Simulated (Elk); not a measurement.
**Cost against accuracy in the optics of BP**

Settings are changed, step by step, from a base run on BP.

Main program and level: Elk 11.2.3 (patched build); DFT, PBE, all-electron APW+lo, Dirac cores, scalar-relativistic bands, independent-particle optical response without local fields.

**1. Starting point**

Symmetry: F-43m, No. 216, cubic system. Conventional cell: a = 4.538 Å, b = 4.538 Å, c = 4.538 Å, α = 90.00°, β = 90.00°, γ = 90.00°. Nearest to P lie 4 B at 1.97 Å. Nearest to B lie 4 P at 1.97 Å. Farther neighbours are not listed.

**2. Ground state**

First the ground state: is it a metal or has it a gap?

This step: DFT, PBE, all-electron APW+lo, Dirac cores, scalar-relativistic bands, ground state (Elk 11.2.3 (patched build)).

elk.in

```
tasks
  0
  120

xctype
  20

nempty
  12

lorbcnd
  .true.

rgkmax
  7.0

swidth
  0.0018375

maxscl
  100

epsengy
  1e-05

sppath
  './'

avec
  0.000000000000 4.287788576776 4.287788576776
  4.287788576776 0.000000000000 4.287788576776
  4.287788576776 4.287788576776 0.000000000000

atoms
  2
  'P.in'
  1
  0.750000000000 0.750000000000 0.750000000000   0.000 0.000 0.000
  'B.in'
  1
  0.000000000000 0.000000000000 0.000000000000   0.000 0.000 0.000

ngridk
  13 13 13
```

On the command line:

```bash
OMP_NUM_THREADS=4 elk
```

Numbers of over 12 decimals in the logs are rounded to 6 here.

The program printed:

```text
┌─────────────────────────┐
│ Elk code version 11.2.3 │
└─────────────────────────┘

All units are atomic (Hartree, Bohr, etc.)

┌─────────────────────────────────────────────────┐
│ Ground-state run starting from atomic densities │
└─────────────────────────────────────────────────┘

Lattice vectors :
   0.000000000       4.287788577       4.287788577
   4.287788577       0.000000000       4.287788577
   4.287788577       4.287788577       0.000000000

Reciprocal lattice vectors :
 -0.7326836660      0.7326836660      0.7326836660
[...]
species : 1 (P)
   atom 1                    :    12.97394537     (  0.9382265785E-03)
  species : 2 (B)
   atom 1                    :    3.703867203     (  0.1978622922E-03)
 total in muffin-tins        :    16.67781258
 total calculated charge     :    19.99911728
 total charge                :    20.00000000
 error                       :   0.8827214649E-03

┌──────────────────────────────┐
│ Self-consistent loop stopped │
└──────────────────────────────┘

Warning : core states of species 1 leak from the muffin-tin :   0.9382265785E-03

Warning : core states of species 2 leak from the muffin-tin :   0.1978622922E-03

Wrote STATE.OUT
[key lines of the parts left out:]
total energy                :     -366.97952746501
```

The job ended after 17 s (4 threads of Arm Neoverse V2, shared host; peak memory 0.1 GiB; 63 s of CPU time).

Read-outs, printed or worked out from the files:

```
total energy           : -367.0 Ha
Fermi energy           : 8.819 eV
DOS at the Fermi level : 6.72e-7 states/eV/cell
gap on the k-mesh      : 1.272 eV
direct gap on the mesh : 3.415 eV
```

There is a gap, 1.27 eV on this mesh (points off the mesh can give less), so no carriers' term is needed.

**3. Independent particles**

With the density converged, the vertical transitions are summed over the zone.

This step: DFT, PBE, all-electron APW+lo, Dirac cores, scalar-relativistic bands, independent-particle optical response without local fields (Elk 11.2.3 (patched build)).

elk.in: that of step 2 with these lines changed.

```diff
@@ -1,4 +1,6 @@
 tasks
-  0
-  120
+  121
+
+optcomp
+  1 1
 
@@ -17,9 +19,7 @@
 swidth
-  0.0018375
+  0.0055124
 
-maxscl
-  100
-
-epsengy
-  1e-05
+wplot
+  400 100 0
+  0.0 0.51449
```

On the command line:

```bash
OMP_NUM_THREADS=4 elk
```

The program printed:

```text
┌─────────────────────────────────┐
│ Elk code version 11.2.3 started │
└─────────────────────────────────┘

Info(readinput): the functional depends on the density's gradient
 muffin-tin radial points multiplied by    2.00000
 (not where nrmtscf is given)

┌────────────────────┐
│ Current task : 121 │
└────────────────────┘
Info(checkmt): changed muffin-tin radius of species 1 (P) from   2.2000 to   2.0148
Info(checkmt): changed muffin-tin radius of species 2 (B) from   1.8000 to   1.6485

Info(findsymcrys): atomic basis shift (lattice) :
  0.2500000000      0.2500000000      0.2500000000
See GEOMETRY.OUT for new atomic positions

Info(dielectric):
 dielectric tensor written to EPSILON_ij.OUT
 optical conductivity written to SIGMA_ij.OUT
 for components
  i = 1, j = 1

┌──────────────────┐
│ Elk code stopped │
└──────────────────┘
```

Elapsed: 1.4 s, on 4 threads; peak memory 0.04 GiB; 5.4 s of CPU time.

This step gave:

- electronic dielectric constant ε∞, mean over x, y and z (by symmetry where fewer were run): 9.265
- main peak of Im epsilon, first axis: 5.786 eV

The Im ε, E ∥ x has structure finer than the step of the table below, so its rows give means over 0.5 eV, whole bins alone (the curve runs from 0 to 14.0 eV). Peaks (eV: height): 5.77: 32.0, 6.65: 25.4.

Values under the direct gap are tails of Lorentzian lines. Im ε, E ∥ x against photon energy; means over each step:

| photon energy (eV) | Im ε, E ∥ x |
| --- | --- |
| 0.5 | 0.0369 |
| 1.0 | 0.0780 |
| 1.5 | 0.129 |
| 2.0 | 0.202 |
| 2.5 | 0.326 |
| 3.0 | 0.637 |
| 3.5 | 2.18 |
| 4.0 | 5.09 |
| 4.5 | 7.62 |
| 5.0 | 11.2 |
| 5.5 | 23.3 |
| 6.0 | 24.4 |
| 6.5 | 22.2 |
| 7.0 | 15.0 |
| 7.5 | 8.60 |
| 8.0 | 5.63 |
| 8.5 | 5.41 |
| 9.0 | 6.17 |
| 9.5 | 4.57 |
| 10.0 | 3.08 |
| 10.5 | 1.92 |
| 11.0 | 2.00 |
| 11.5 | 2.10 |
| 12.0 | 2.02 |
| 12.5 | 1.60 |
| 13.0 | 1.12 |
| 13.5 | 1.18 |

**4. RPA with local fields with scissors of 1.5 eV**

Local fields let the induced charge screen the field inside the cell, which as a rule lowers ε, most along directions where the density is uneven.

This step: DFT, PBE, all-electron APW+lo, Dirac cores, scalar-relativistic bands, RPA, optical limit (Elk 11.2.3 (patched build)).

elk.in: that of step 3 with these lines changed.

```diff
@@ -1,3 +1,9 @@
 tasks
-  121
+  320
+
+fxctype
+  1
+
+gmaxrf
+  2.0
 
@@ -25,2 +31,5 @@
 
+scissor
+  0.055124
+
 sppath
```

On the command line:

```bash
OMP_NUM_THREADS=4 elk
```

The program printed:

```text
┌─────────────────────────────────┐
│ Elk code version 11.2.3 started │
└─────────────────────────────────┘

Info(readinput): the functional depends on the density's gradient
 muffin-tin radial points multiplied by    2.00000
 (not where nrmtscf is given)

┌────────────────────┐
│ Current task : 320 │
└────────────────────┘
Info(checkmt): changed muffin-tin radius of species 1 (P) from   2.2000 to   2.0148
Info(checkmt): changed muffin-tin radius of species 2 (B) from   1.8000 to   1.6485

Info(findsymcrys): atomic basis shift (lattice) :
  0.2500000000      0.2500000000      0.2500000000
See GEOMETRY.OUT for new atomic positions

Info(tddftlr):
 Dielectric tensor written to EPSILON_TDDFT_ij.OUT
 Inverse written to EPSINV_TDDFT_ij.OUT
 Macroscopic part written to EPSM_TDDFT_ij.OUT
 for components
  i = 1, j = 1

 Faraday angle parameters Δδ and Δβ written to FARADAY.OUT
 MOKE Kerr angle written to KERR_TDDFT.OUT
 Magnetic linear dichroism (MLD) spectrum written to MLD.OUT

 Note that the q-vector is zero and therefore the head of the
 tensor is a 3 × 3 matrix and the wings are 3 × ngrf matrices

┌──────────────────┐
│ Elk code stopped │
└──────────────────┘
```

It took 36 s on 4 threads; peak memory 0.04 GiB.

Numbers from this step:

| Quantity | Value |
| --- | --- |
| electronic dielectric constant ε∞, mean over x, y and z (by symmetry where fewer were run) | 7.319 |
| main peak of Im epsilon, first axis | 7.303 eV |

The runs together. The Im ε by photon energy; read off at these points:

| photon energy (eV) | base run | RPA with local fields with scissors of 1.5 eV |
| --- | --- | --- |
| 0.00 | 0 | - |
| 0.50 | 0.0367 | 0.0165 |
| 1.00 | 0.0776 | 0.0341 |
| 1.50 | 0.129 | 0.0540 |
| 2.00 | 0.201 | 0.0777 |
| 2.50 | 0.320 | 0.108 |
| 3.00 | 0.597 | 0.150 |
| 3.50 | 1.93 | 0.212 |
| 4.00 | 4.99 | 0.319 |
| 4.50 | 7.41 | 0.572 |
| 5.00 | 10.4 | 1.80 |
| 5.50 | 23.0 | 4.63 |
| 5.77 | 31.9 | 5.02 |
| 6.00 | 23.7 | 6.81 |
| 6.50 | 23.2 | 9.59 |
| 6.65 | 25.4 | 11.7 |
| 7.00 | 14.3 | 20.7 |
| 7.31 | 11.3 | 29.6 |
| 7.50 | 8.47 | 22.5 |
| 8.00 | 5.72 | 21.0 |
| 8.15 | 5.46 | 24.0 |
| 8.50 | 5.39 | 14.3 |
| 9.00 | 6.62 | 8.77 |
| 9.50 | 4.65 | 5.65 |
| 10.00 | 3.10 | 5.00 |
| 10.50 | 1.91 | 6.67 |
| 11.00 | 2.03 | 4.84 |
| 11.50 | 2.12 | 3.24 |
| 12.00 | 2.02 | 1.97 |
| 12.50 | 1.59 | 1.97 |
| 13.00 | 1.10 | 2.15 |
| 13.50 | 1.26 | 2.08 |

ε∞ goes from 9.27 to 7.32 and the main peak goes from 5.79 to 7.30 eV, at 2.9 times the base run's time with the bands' step included (this step alone took 36 s, against 1.4 s). Kernel and scissors change together here, so their effects are mixed.

**5. RPA with local fields with scissors of 2 eV**

The induced potential is part of this response.

elk.in: that of step 4 with these lines changed.

```diff
@@ -32,3 +32,3 @@
 scissor
-  0.055124
+  0.073499
```

On the command line:

```bash
OMP_NUM_THREADS=4 elk
```

The program printed:

```text
┌─────────────────────────────────┐
│ Elk code version 11.2.3 started │
└─────────────────────────────────┘

Info(readinput): the functional depends on the density's gradient
 muffin-tin radial points multiplied by    2.00000
 (not where nrmtscf is given)

┌────────────────────┐
│ Current task : 320 │
└────────────────────┘
Info(checkmt): changed muffin-tin radius of species 1 (P) from   2.2000 to   2.0148
Info(checkmt): changed muffin-tin radius of species 2 (B) from   1.8000 to   1.6485

Info(findsymcrys): atomic basis shift (lattice) :
  0.2500000000      0.2500000000      0.2500000000
See GEOMETRY.OUT for new atomic positions

Info(tddftlr):
 Dielectric tensor written to EPSILON_TDDFT_ij.OUT
 Inverse written to EPSINV_TDDFT_ij.OUT
 Macroscopic part written to EPSM_TDDFT_ij.OUT
 for components
  i = 1, j = 1

 Faraday angle parameters Δδ and Δβ written to FARADAY.OUT
 MOKE Kerr angle written to KERR_TDDFT.OUT
 Magnetic linear dichroism (MLD) spectrum written to MLD.OUT

 Note that the q-vector is zero and therefore the head of the
 tensor is a 3 × 3 matrix and the wings are 3 × ngrf matrices

┌──────────────────┐
│ Elk code stopped │
└──────────────────┘
```

Elapsed: 36 s, on 4 threads; peak memory 0.04 GiB; 2.2 min of CPU time.

Numbers from this step:

| Property | Result |
| --- | --- |
| electronic dielectric constant ε∞, mean over x, y and z (by symmetry where fewer were run) | 6.945 |
| main peak of Im epsilon, first axis | 7.803 eV |

The runs together. Table of Im ε by photon energy; read off at these points:

| photon energy (eV) | base run | RPA with local fields with scissors of 2 eV |
| --- | --- | --- |
| 0.000 | 0 | - |
| 0.250 | 0.0181 | 0.00671 |
| 0.500 | 0.0367 | 0.0135 |
| 0.750 | 0.0563 | 0.0205 |
| 1.000 | 0.0776 | 0.0277 |
| 1.250 | 0.101 | 0.0354 |
| 1.500 | 0.129 | 0.0435 |
| 1.750 | 0.161 | 0.0523 |
| 2.000 | 0.201 | 0.0619 |
| 2.250 | 0.251 | 0.0726 |
| 2.500 | 0.320 | 0.0846 |
| 2.750 | 0.422 | 0.0982 |
| 3.000 | 0.597 | 0.114 |
| 3.250 | 1.03 | 0.133 |
| 3.500 | 1.93 | 0.155 |
| 3.750 | 4.20 | 0.182 |
| 4.000 | 4.99 | 0.216 |
| 4.250 | 5.37 | 0.261 |
| 4.500 | 7.41 | 0.323 |
| 4.750 | 9.95 | 0.415 |
| 5.000 | 10.4 | 0.576 |
| 5.250 | 14.9 | 0.976 |
| 5.500 | 23.0 | 1.80 |
| 5.750 | 31.7 | 3.88 |
| 6.000 | 23.7 | 4.64 |
| 6.250 | 18.1 | 4.98 |
| 6.500 | 23.2 | 6.82 |
| 6.650 | 25.4 | 9.06 |
| 6.750 | 21.9 | 9.16 |
| 7.000 | 14.3 | 9.58 |
| 7.250 | 11.7 | 13.7 |
| 7.500 | 8.47 | 20.7 |
| 7.750 | 5.92 | 29.1 |
| 7.805 | 5.81 | 29.7 |
| 8.000 | 5.72 | 22.5 |
| 8.250 | 5.07 | 16.6 |
| 8.500 | 5.39 | 21.0 |
| 8.680 | 6.08 | 24.1 |
| 8.750 | 6.34 | 22.0 |
| 9.000 | 6.62 | 14.3 |
| 9.250 | 5.02 | 11.7 |
| 9.500 | 4.65 | 8.78 |
| 9.750 | 3.89 | 6.05 |
| 10.000 | 3.10 | 5.66 |
| 10.250 | 2.35 | 4.92 |
| 10.500 | 1.91 | 5.01 |
| 10.750 | 1.66 | 5.93 |
| 11.000 | 2.03 | 6.67 |
| 11.250 | 2.22 | 5.11 |
| 11.500 | 2.12 | 4.84 |
| 11.750 | 2.02 | 4.09 |
| 12.000 | 2.02 | 3.25 |
| 12.250 | 2.04 | 2.51 |
| 12.500 | 1.59 | 1.98 |
| 12.750 | 1.16 | 1.65 |
| 13.000 | 1.10 | 1.97 |
| 13.250 | 1.12 | 2.23 |
| 13.500 | 1.26 | 2.16 |
| 13.750 | 1.10 | 2.07 |

ε∞ goes from 9.27 to 6.94 and the main peak goes from 5.79 to 7.80 eV, at 2.9 times the base run's time with the bands' step included (this step alone took 36 s, against 1.4 s). Kernel and scissors change together here, so their effects are mixed.

**6. RPA with local fields with scissors of 3 eV**

elk.in: that of step 5 with these lines changed.

```diff
@@ -32,3 +32,3 @@
 scissor
-  0.073499
+  0.110248
```

On the command line:

```bash
OMP_NUM_THREADS=4 elk
```

The program printed:

```text
┌─────────────────────────────────┐
│ Elk code version 11.2.3 started │
└─────────────────────────────────┘

Info(readinput): the functional depends on the density's gradient
 muffin-tin radial points multiplied by    2.00000
 (not where nrmtscf is given)

┌────────────────────┐
│ Current task : 320 │
└────────────────────┘
Info(checkmt): changed muffin-tin radius of species 1 (P) from   2.2000 to   2.0148
Info(checkmt): changed muffin-tin radius of species 2 (B) from   1.8000 to   1.6485

Info(findsymcrys): atomic basis shift (lattice) :
  0.2500000000      0.2500000000      0.2500000000
See GEOMETRY.OUT for new atomic positions

Info(tddftlr):
 Dielectric tensor written to EPSILON_TDDFT_ij.OUT
 Inverse written to EPSINV_TDDFT_ij.OUT
 Macroscopic part written to EPSM_TDDFT_ij.OUT
 for components
  i = 1, j = 1

 Faraday angle parameters Δδ and Δβ written to FARADAY.OUT
 MOKE Kerr angle written to KERR_TDDFT.OUT
 Magnetic linear dichroism (MLD) spectrum written to MLD.OUT

 Note that the q-vector is zero and therefore the head of the
 tensor is a 3 × 3 matrix and the wings are 3 × ngrf matrices

┌──────────────────┐
│ Elk code stopped │
└──────────────────┘
```

Elapsed: 35 s, on 4 threads; peak memory 0.04 GiB; 2.2 min of CPU time.

This step gave:

* electronic dielectric constant ε∞, mean over x, y and z (by symmetry where fewer were run): 6.319
* main peak of Im epsilon, first axis: 8.803 eV

The runs together. Im ε against photon energy; read off at these points:

| photon energy (eV) | base run | RPA with local fields with scissors of 3 eV |
| --- | --- | --- |
| 0.000 | 0 | - |
| 0.250 | 0.0181 | 0.00467 |
| 0.500 | 0.0367 | 0.00939 |
| 0.750 | 0.0563 | 0.0142 |
| 1.000 | 0.0776 | 0.0192 |
| 1.250 | 0.101 | 0.0243 |
| 1.500 | 0.129 | 0.0297 |
| 1.750 | 0.161 | 0.0355 |
| 2.000 | 0.201 | 0.0416 |
| 2.250 | 0.251 | 0.0482 |
| 2.500 | 0.320 | 0.0555 |
| 2.750 | 0.422 | 0.0634 |
| 3.000 | 0.597 | 0.0723 |
| 3.250 | 1.03 | 0.0823 |
| 3.500 | 1.93 | 0.0937 |
| 3.750 | 4.20 | 0.107 |
| 4.000 | 4.99 | 0.122 |
| 4.250 | 5.37 | 0.140 |
| 4.500 | 7.41 | 0.162 |
| 4.750 | 9.95 | 0.189 |
| 5.000 | 10.4 | 0.223 |
| 5.250 | 14.9 | 0.267 |
| 5.500 | 23.0 | 0.329 |
| 5.750 | 31.7 | 0.421 |
| 6.000 | 23.7 | 0.581 |
| 6.250 | 18.1 | 0.983 |
| 6.500 | 23.2 | 1.81 |
| 6.650 | 25.4 | 2.81 |
| 6.750 | 21.9 | 3.89 |
| 7.000 | 14.3 | 4.64 |
| 7.250 | 11.7 | 4.99 |
| 7.500 | 8.47 | 6.82 |
| 7.750 | 5.92 | 9.16 |
| 8.000 | 5.72 | 9.60 |
| 8.250 | 5.07 | 13.7 |
| 8.500 | 5.39 | 20.7 |
| 8.750 | 6.34 | 29.2 |
| 8.820 | 6.48 | 29.6 |
| 9.000 | 6.62 | 22.5 |
| 9.250 | 5.02 | 16.6 |
| 9.500 | 4.65 | 21.0 |
| 9.660 | 4.20 | 24.1 |
| 9.750 | 3.89 | 22.0 |
| 10.000 | 3.10 | 14.3 |
| 10.250 | 2.35 | 11.7 |
| 10.500 | 1.91 | 8.81 |
| 10.750 | 1.66 | 6.06 |
| 11.000 | 2.03 | 5.67 |
| 11.250 | 2.22 | 4.93 |
| 11.500 | 2.12 | 5.02 |
| 11.750 | 2.02 | 5.95 |
| 12.000 | 2.02 | 6.69 |
| 12.250 | 2.04 | 5.12 |
| 12.500 | 1.59 | 4.86 |
| 12.750 | 1.16 | 4.10 |
| 13.000 | 1.10 | 3.26 |
| 13.250 | 1.12 | 2.52 |
| 13.500 | 1.26 | 1.99 |
| 13.750 | 1.10 | 1.65 |

ε∞ goes from 9.27 to 6.32 and the main peak goes from 5.79 to 8.80 eV, at 2.9 times the base run's time with the bands' step included (this step alone took 35 s, against 1.4 s). Kernel and scissors change together here, so their effects are mixed.

**7. Runs side by side**

Times include the step that made the bands; memory is that of the last step alone.

Times are for 4 threads of Arm Neoverse V2, shared host. Results by setting:

| no. | run | electronic dielectric constant ε∞, mean over x, y and z (by symmetry where fewer were run) | main peak of Im epsilon, first axis (eV) | time | memory (GiB) |
| --- | --- | --- | --- | --- | --- |
| 1 | independent particles | 9.265 | 5.786 | 18 s | 0.04 |
| 2 | RPA with local fields with scissors of 1.5 eV | 7.319 | 7.303 | 53 s | 0.04 |
| 3 | RPA with local fields with scissors of 2 eV | 6.945 | 7.803 | 53 s | 0.04 |
| 4 | RPA with local fields with scissors of 3 eV | 6.319 | 8.803 | 52 s | 0.04 |

**8. Results**

```json
{"electronic dielectric constant ε∞, mean over x, y and z (by symmetry where fewer were run) (independent particles)": "9.27", "main peak of Im epsilon, first axis": "5.79 eV"}
```

**Reading.** ε∞ moves most in “RPA with local fields with scissors of 3 eV” (-32 %), “RPA with local fields with scissors of 2 eV” (-25 %) and “RPA with local fields with scissors of 1.5 eV” (-21 %). On the mesh the gap is 1.27 eV and the least direct gap 3.41 eV, so on this mesh the band edges lie at different points. Across the runs of step 7 the electronic dielectric constant ε∞, mean over x, y and z (by symmetry where fewer were run) runs from 6.32 (RPA with local fields with scissors of 3 eV) to 9.27 (independent particles), while the wall time spans a factor of 2.9. In the base spectrum excitons and phonon-assisted transitions are missing, and so are local fields; PBE gaps are as a rule too small, which pulls the onset down and ε∞ up. The sum runs over mesh points, so small or evenly spaced maxima can still be ripples of the mesh.

[Machine, clock and banner lines and Python warnings are left out of the logs.]

[Logs are printed without paths, hosts, clocks, repeated set-up lines and the standing remarks that a program may print on its own settings, such as how far it seeks lower states.]

[Hosts, paths, dates, database ids (printed as entryN), source tags and the programs' standing remarks are cut or masked in the printed files.]
